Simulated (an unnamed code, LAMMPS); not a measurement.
**How settings change the result for Fe33Al30Si37 (at. %) with crystalline order left by the classical run (82 atoms)**

One fixed geometry of Fe33Al30Si37 (at. %) with crystalline order left by the classical run (82 atoms) is solved on a ladder of settings. A setting counts as converged where the r.m.s. difference of forces stays under 1 % of the r.m.s. force.

Calculated with the unnamed code; Kohn-Sham DFT, PBE, PAW (set soft_2), plane waves.

Most raw output is cut from this account.

## Step 1: The structure

The cell holds 82 atoms: 27 Fe, 25 Al and 30 Si. Its edges and angles: a = 11.271 Å, b = 11.271 Å, c = 11.271 Å, α = 90.0°, β = 90.0°, γ = 90.0°. 82 atoms (27 Fe, 25 Al, 30 Si) placed at random at 3.59 g/cm³, melted at 2000 K for 10 ps at fixed volume with the MEAM Al-Si-Mg-Cu-Fe potential (Jelinek et al., Phys. Rev. B 85, 245102 (2012)). Quenched from 2000 K to 300 K at 50 K/ps and zero pressure, held 5 ps.

Limits known from the start: The quench rate of 50 K/ps far exceeds what a furnace or splat quench reaches, so expect more defects and frozen-in strain than in a real sample. The starting topology of bonds comes from the classical model, and needn't be the one that DFT or experiment would give. The Brillouin zone is sampled at Γ only, in a cell whose shortest periodic width is 11 Å.

## Step 2: The classical run that made the cell

A classical potential supplies the starting structure, since it reaches far longer times than DFT.

This step: classical MD, MEAM Al-Si-Mg-Cu-Fe potential (Jelinek et al., Phys. Rev. B 85, 245102 (2012)) (LAMMPS 22 Jul 2025 - Update 4).

in.lmp

```
# melt-quench of Fe27Al25Si30
units metal
atom_style atomic
boundary p p p
region box block 0 11.1888 0 11.1888 0 11.1888
create_box 3 box
mass 1 55.8450   # Fe
mass 2 26.9815   # Al
mass 3 28.0850   # Si
create_atoms 1 random 27 686431 NULL overlap 1.85 maxtry 2000
create_atoms 2 random 25 686438 NULL overlap 1.85 maxtry 2000
create_atoms 3 random 30 686445 NULL overlap 1.85 maxtry 2000
pair_style meam
pair_coeff * * library.meam AlS SiS MgS CuS FeS AlSiMgCuFe.meam FeS AlS SiS
neigh_modify delay 0 every 1 check yes
thermo_style custom step time temp pe press density
thermo_modify norm yes
timestep 0.002
thermo 100
min_style cg
minimize 1e-4 1e-4 200 2000
reset_timestep 0
velocity all create 2000 686432 mom yes dist gaussian
fix lim all nve/limit 0.05
fix lan all langevin 2000 2000 0.2 686433 zero yes
thermo 500
run 1000 post no
unfix lim
unfix lan
thermo 833
fix md all nvt temp 2000 2000 0.2
run 5000 post no
unfix md
thermo 1700
fix md all npt temp 2000 300 0.2 iso 0 0 2
run 17000 post no
unfix md
thermo 1250
fix md all npt temp 300 300 0.2 iso 0 0 2
run 2500 post no
unfix md
write_dump all custom glass.dump id type xs ys zs modify sort id
```

The run is started by

```sh
> lmp -in in.lmp -log none -nocite
```

## Step 3: Plane-wave single point

The first run fixes the reference, at a cutoff of 420 eV.

input.yaml

```yaml
crystal:
  lattice:
    - [11.27055, 0.0, 0.0]
    - [0.0, 11.27055, 0.0]
    - [0.0, 0.0, 11.27055]
  atoms:
    - { symbol: Fe, position: [0.89201, 0.82783, 0.97631], spin: 2.2 }
    - { symbol: Fe, position: [0.01518, 0.40187, 0.86854], spin: 2.2 }
    - { symbol: Fe, position: [0.88275, 0.46452, 0.06085], spin: 2.2 }
    - { symbol: Fe, position: [0.01556, 0.31837, 0.48213], spin: 2.2 }
    - { symbol: Fe, position: [0.8972, 0.2104, 0.89986], spin: 2.2 }
    - { symbol: Fe, position: [0.89043, 0.37211, 0.66624], spin: 2.2 }
    - { symbol: Fe, position: [0.90744, 0.12934, 0.51885], spin: 2.2 }
    - { symbol: Fe, position: [0.90409, 0.28377, 0.28751], spin: 2.2 }
[... 70 atom lines left out ...]
    - { symbol: Si, position: [0.1052, 0.98047, 0.74034] }
    - { symbol: Si, position: [0.82022, 0.02526, 0.92906] }
    - { symbol: Si, position: [0.08351, 0.44555, 0.05474] }
    - { symbol: Si, position: [0.81414, 0.32162, 0.47345] }
magnetization:
  spin_polarized: true
kpoints:
  mp_grid: { grid: [1, 1, 1] }
hamiltonian:
  xc: pbe
scf:
  occupations: { method: fermi_dirac, width: 0.05 }
output:
  forces: true
  stress: true
  populations: intrinsic
  dos:
    method: { smearing: { sigma: 0.08 } }
    de: 0.1
    projected: { site_lists: { Al: [Al], Fe: [Fe], Si: [Si] } }
  eigenvalues: true
  bader: true
  write_density: true
  write_potential: true
  volumetric_format: npy
```

The run is started by

```sh
> dft run input.yaml --threads 4 --pin off --max-ram 8192MiB --backend cpu --events-out ev --progress --plain --runs-dir out
```

Run time: 13 min. Hardware: 4 threads of Arm Neoverse N1, shared host; peak memory 3.4 GiB; 50 min of CPU time.

The program notes that the stability of the SCF solution was not settled.

Numbers from this run:

```yaml
free_energy: -153461.9432 eV
free_energy_per_atom: -1871.4871 eV/atom
scf_cycles: 49
pressure: -0.3951 GPa
r_m_s_force_component: 0.8216 eV/Å
longest_force: 2.79 eV/Å
fermi_energy: 8.691 eV
levels_partly_filled_by_over_2_per_cent: 24
total_moment: 43.74 μB
absolute_moment: 52.32 μB
```

The r.m.s. force component of 0.82 eV/Å and the pressure of -0.40 GPa set the scale for the differences below.

## Step 4: Cutoff 300 eV

The basis is cut, and this run measures the price in accuracy. It goes from 420 to 300 eV.

input.yaml, the sections that differ from step 3:

```yaml
output:
  forces: true
  stress: true
  populations: true
  dos:
    method: { smearing: { sigma: 0.1 } }
    de: 0.1
    projected: { site_lists: { Al: [Al], Fe: [Fe], Si: [Si] } }
  eigenvalues: true
basis:
  ecutwfc: "300 eV"
# crystal, magnetization, kpoints, hamiltonian, scf: as in step 3
```

It took 2.8 min on 4 threads; peak memory 2.2 GiB.

The program notes that the cutoff lies under the one recommended for these potentials.

Forces differ from the reference by 44 meV/Å r.m.s., 5.4 % of their size, far over a tolerance of 1 %; the energy by +150 meV/atom and the pressure by +0.77 GPa. The setting is coarser than the default on purpose.

## Step 5: Functional revPBE

This functional strengthens the gradient correction of exchange, which tends to weaken binding against PBE.

This step: Kohn-Sham DFT, revPBE, PAW (set soft_2), plane waves (unnamed code).

input.yaml, as its differences from that of step 4:

```diff
@@ -12,3 +12,3 @@
 hamiltonian:
-  xc: pbe
+  xc: revpbe
 scf:
@@ -18,3 +18,3 @@
   stress: true
-  populations: true
+  populations: intrinsic
   dos:
@@ -24,3 +24 @@
   eigenvalues: true
-basis:
-  ecutwfc: "300 eV"
```

Elapsed: 4.8 min, on 4 threads; peak memory 3.4 GiB; 19 min of CPU time.

Forces differ from the reference by 59 meV/Å r.m.s., 7.1 % of their size; the pressure by +1.6 GPa.

## Step 6: Dispersion D3(BJ)

Semilocal functionals miss long-range dispersion, so a term for it is added. Such a term doesn't depend on the density, so the levels stay.

This step: Kohn-Sham DFT, PBE+D3(BJ), PAW (set soft_2), plane waves (unnamed code).

input.yaml, as its differences from that of step 5:

```diff
@@ -12,3 +12,4 @@
 hamiltonian:
-  xc: revpbe
+  xc: pbe
+  dispersion: d3bj
 scf:
```

Elapsed: 4.3 min, on 4 threads; peak memory 3.3 GiB; 17 min of CPU time.

The program notes that the dispersion model switches parameters near this geometry.

Forces differ from the reference by 60 meV/Å r.m.s., 7.3 % of their size; the pressure by -2.7 GPa. The program warns that the dispersion model switches parameters near this geometry, so part of the change in forces and pressure may be an artefact.

## Step 7: Cutoff 600 eV

The basis is enlarged, to see how much basis error the reference still holds. It goes from 420 to 600 eV.

This step: Kohn-Sham DFT, PBE, PAW (set soft_2), plane waves (unnamed code).

input.yaml, the sections that differ from step 6:

```yaml
hamiltonian:
  xc: pbe
output:
  forces: true
  stress: true
  populations: true
  dos:
    method: { smearing: { sigma: 0.08 } }
    de: 0.1
    projected: { site_lists: { Al: [Al], Fe: [Fe], Si: [Si] } }
  eigenvalues: true
basis:
  ecutwfc: "600 eV"
# crystal, magnetization, kpoints, scf: as in step 6
```

It took 6.5 min on 4 threads; peak memory 5.4 GiB; 26 min of CPU time.

Forces differ from the reference by 0.31 meV/Å r.m.s., 0.038 % of their size, well within a tolerance of 1 %; the energy by -1.2 meV/atom.

## Step 8: Functional RPBE

This step: Kohn-Sham DFT, RPBE, PAW (set soft_2), plane waves (unnamed code).

input.yaml, as its differences from that of step 7:

```diff
@@ -12,3 +12,3 @@
 hamiltonian:
-  xc: pbe
+  xc: rpbe
 scf:
@@ -20,3 +20,3 @@
   dos:
-    method: { smearing: { sigma: 0.08 } }
+    method: { smearing: { sigma: 0.15 } }
     de: 0.1
@@ -24,3 +24 @@
   eigenvalues: true
-basis:
-  ecutwfc: "600 eV"
```

Elapsed: 4.1 min, on 4 threads; peak memory 3.4 GiB; 16 min of CPU time.

Forces differ from the reference by 80 meV/Å r.m.s., 9.7 % of their size; the pressure by +2.2 GPa.

## Step 9: Another try, on a changed input

The input is spoilt on purpose; the run shows how that looks.

This step: Kohn-Sham DFT, PBE, PAW (set soft_2), localised support functions (medium) (unnamed code).

input.yaml, the sections that differ from step 8:

```yaml
hamiltonian:
  xc: pbe
scf:
  occupations: { method: fermi_dirac, width: 0.05 }
  eigensolver: { kind: { support_functions: { accuracy: medium, radius: 1.5 } } }
  max_iter: 60
output:
  forces: true
# crystal, magnetization, kpoints: as in step 8
```

Run time: 3.2 s. Hardware: 4 threads; peak memory 0.33 GiB.

The program refuses radii under 3.63 Å for these atoms at this level.

## Step 10: All settings compared

Differences are against the plane-wave reference (Kohn-Sham DFT, PBE, PAW (set soft_2), plane waves), whose r.m.s. force component is 0.822 eV/Å. Energies are set beside the reference only for runs with its functional, potentials and electron count. The program adds a Pulay correction for the finite basis to its stress, so pressure follows the cutoff otherwise than in a code without one. Times are for 4 threads of Arm Neoverse N1, shared host. The reference's time includes Bader charges and grids, which some other runs skip.

```
                run  Δ force, r.m.s. (meV/Å)  share of r.m.s. force (%)  Δ energy (meV/atom)  Δ pressure (GPa)  cycles     time  host memory (GiB)  moment (μB)
          reference                        -                          -                    -                 -      49   13 min                3.4         43.7
      cutoff 300 eV                     44.2                       5.38                  150             0.774      48  2.8 min                2.2         44.1
  functional revPBE                     58.5                       7.12                    -              1.65      55  4.8 min                3.4         44.3
dispersion D3(BJ) ‡                     59.8                       7.28                    -             -2.69      49  4.3 min                3.3         43.7
      cutoff 600 eV                     0.31                     0.0378                -1.20           -0.0023      51  6.5 min                5.4         43.8
    functional RPBE                     80.1                       9.75                    -              2.23      49  4.1 min                3.4         44.5
```

‡ The program warns that the dispersion model switches parameters near this geometry, so part of these differences may be an artefact.

## Step 11: The reference in detail

The comparisons rest on this run, so its electronic structure is set out here.

Length of the force by element:

```
element  coordination  atoms  mean length of the force (eV/Å)  spread   least  most
     Al           all     25                            0.792   0.410  0.0708  1.68
     Fe           all     27                             1.31   0.500   0.303  2.26
     Si           all     30                             1.68   0.520   0.560  2.79
```

Intrinsic-atomic-orbital charges by element:

```
element  coordination  atoms  mean charge (e)  spread    least    most
     Al           all     25           0.0269   0.049  -0.0443   0.127
     Fe           all     27            0.209  0.0602    0.137   0.458
     Si           all     30           -0.210  0.0535   -0.347  -0.115
```

Magnetic moments by element:

```
element  coordination  atoms  mean moment (μB)  spread    least     most
     Al           all     25            -0.013   0.008  -0.0297   5.0e-4
     Fe           all     27              1.68   0.289     1.21     2.70
     Si           all     30           -0.0358  0.0167  -0.0647  -0.0016
```

Bader charges by element:

```
element  coordination  atoms  mean Bader charge (e)  spread   least   most
     Al           all     25                  0.601   0.257  -0.116   1.02
     Fe           all     27                -0.0754  0.0907  -0.209  0.248
     Si           all     30                 -0.433   0.698   -2.34  0.151
```

Density of states as counts of states in windows of 1 eV (from the Fermi level), total and the larger projections:

```
from (eV)  to (eV)  total up  total down  Fe d  Si p  Al p  Si s  Al s
      -14      -12       0.0         0.0   0.0   0.0   0.0   0.0   0.0
      -12      -11       1.0         1.0   0.0   0.1   0.0   0.8   0.2
      -11      -10       5.1         5.1   0.1   1.1   1.1   4.1   1.2
      -10       -9       9.3         9.2   0.5   1.8   3.3   8.4   1.8
       -9       -8       8.6         8.6   1.5   1.9   2.0   9.1   1.5
       -8       -7       9.2         9.1   2.6   2.5   2.4   7.8   2.0
       -7       -6       5.3         5.0   0.8   2.6   2.5   2.0   2.2
       -6       -5      16.9        11.9   5.9  10.6   4.7   1.7   3.4
       -5       -4      23.3        19.7  13.4  14.7   7.0   1.8   3.1
       -4       -3      38.4        19.9  32.6  15.5   5.5   0.9   1.6
       -3       -2      35.2        32.0  43.5  12.9   5.8   1.2   1.6
       -2       -1      56.0        30.1  61.9  10.0   7.7   1.5   2.5
       -1        0      19.5        32.8  30.0   8.0   7.1   2.0   2.8
        0        1      21.8        47.1  38.3  11.6   8.8   2.5   3.8
        1        2      18.2        29.1  14.7  12.2   9.2   2.6   3.8
        2        3      18.5        18.8   6.6  12.6   7.8   2.8   2.3
        3        4      18.4        19.4   5.3  11.3   8.6   2.0   2.2
```

The curve was stored every 0.10 eV, coarse against its broadening of 0.08 eV, so these counts are rough.

The stored curve holds about 412 of the 627 electrons; the rest, give or take the few that broadening carries across the Fermi level, lie in deeper levels below its range.

The levels nearest the highest filled one (over half full), pooled over k-points and spins:

```
level less the highest filled one (eV)  occupation
                               -0.0714       0.891
                               -0.0701       0.889
                               -0.0428       0.822
                               -0.0174       0.736
                               -0.0039        0.68
                                     0       0.663
                                0.0371       0.484
                                0.0378        0.48
                                0.0558       0.392
                                0.0755       0.303
                                0.0819       0.276
                                 0.113        0.17
```

(Part 1 of 2 ends here.)

[Logs are printed without paths, hosts, clocks, repeated set-up lines and the standing remarks that a program may print on its own settings, such as how far it seeks lower states.]

[Hosts, paths, dates, database ids (printed as entryN), source tags and the programs' standing remarks are cut or masked in the printed files.]
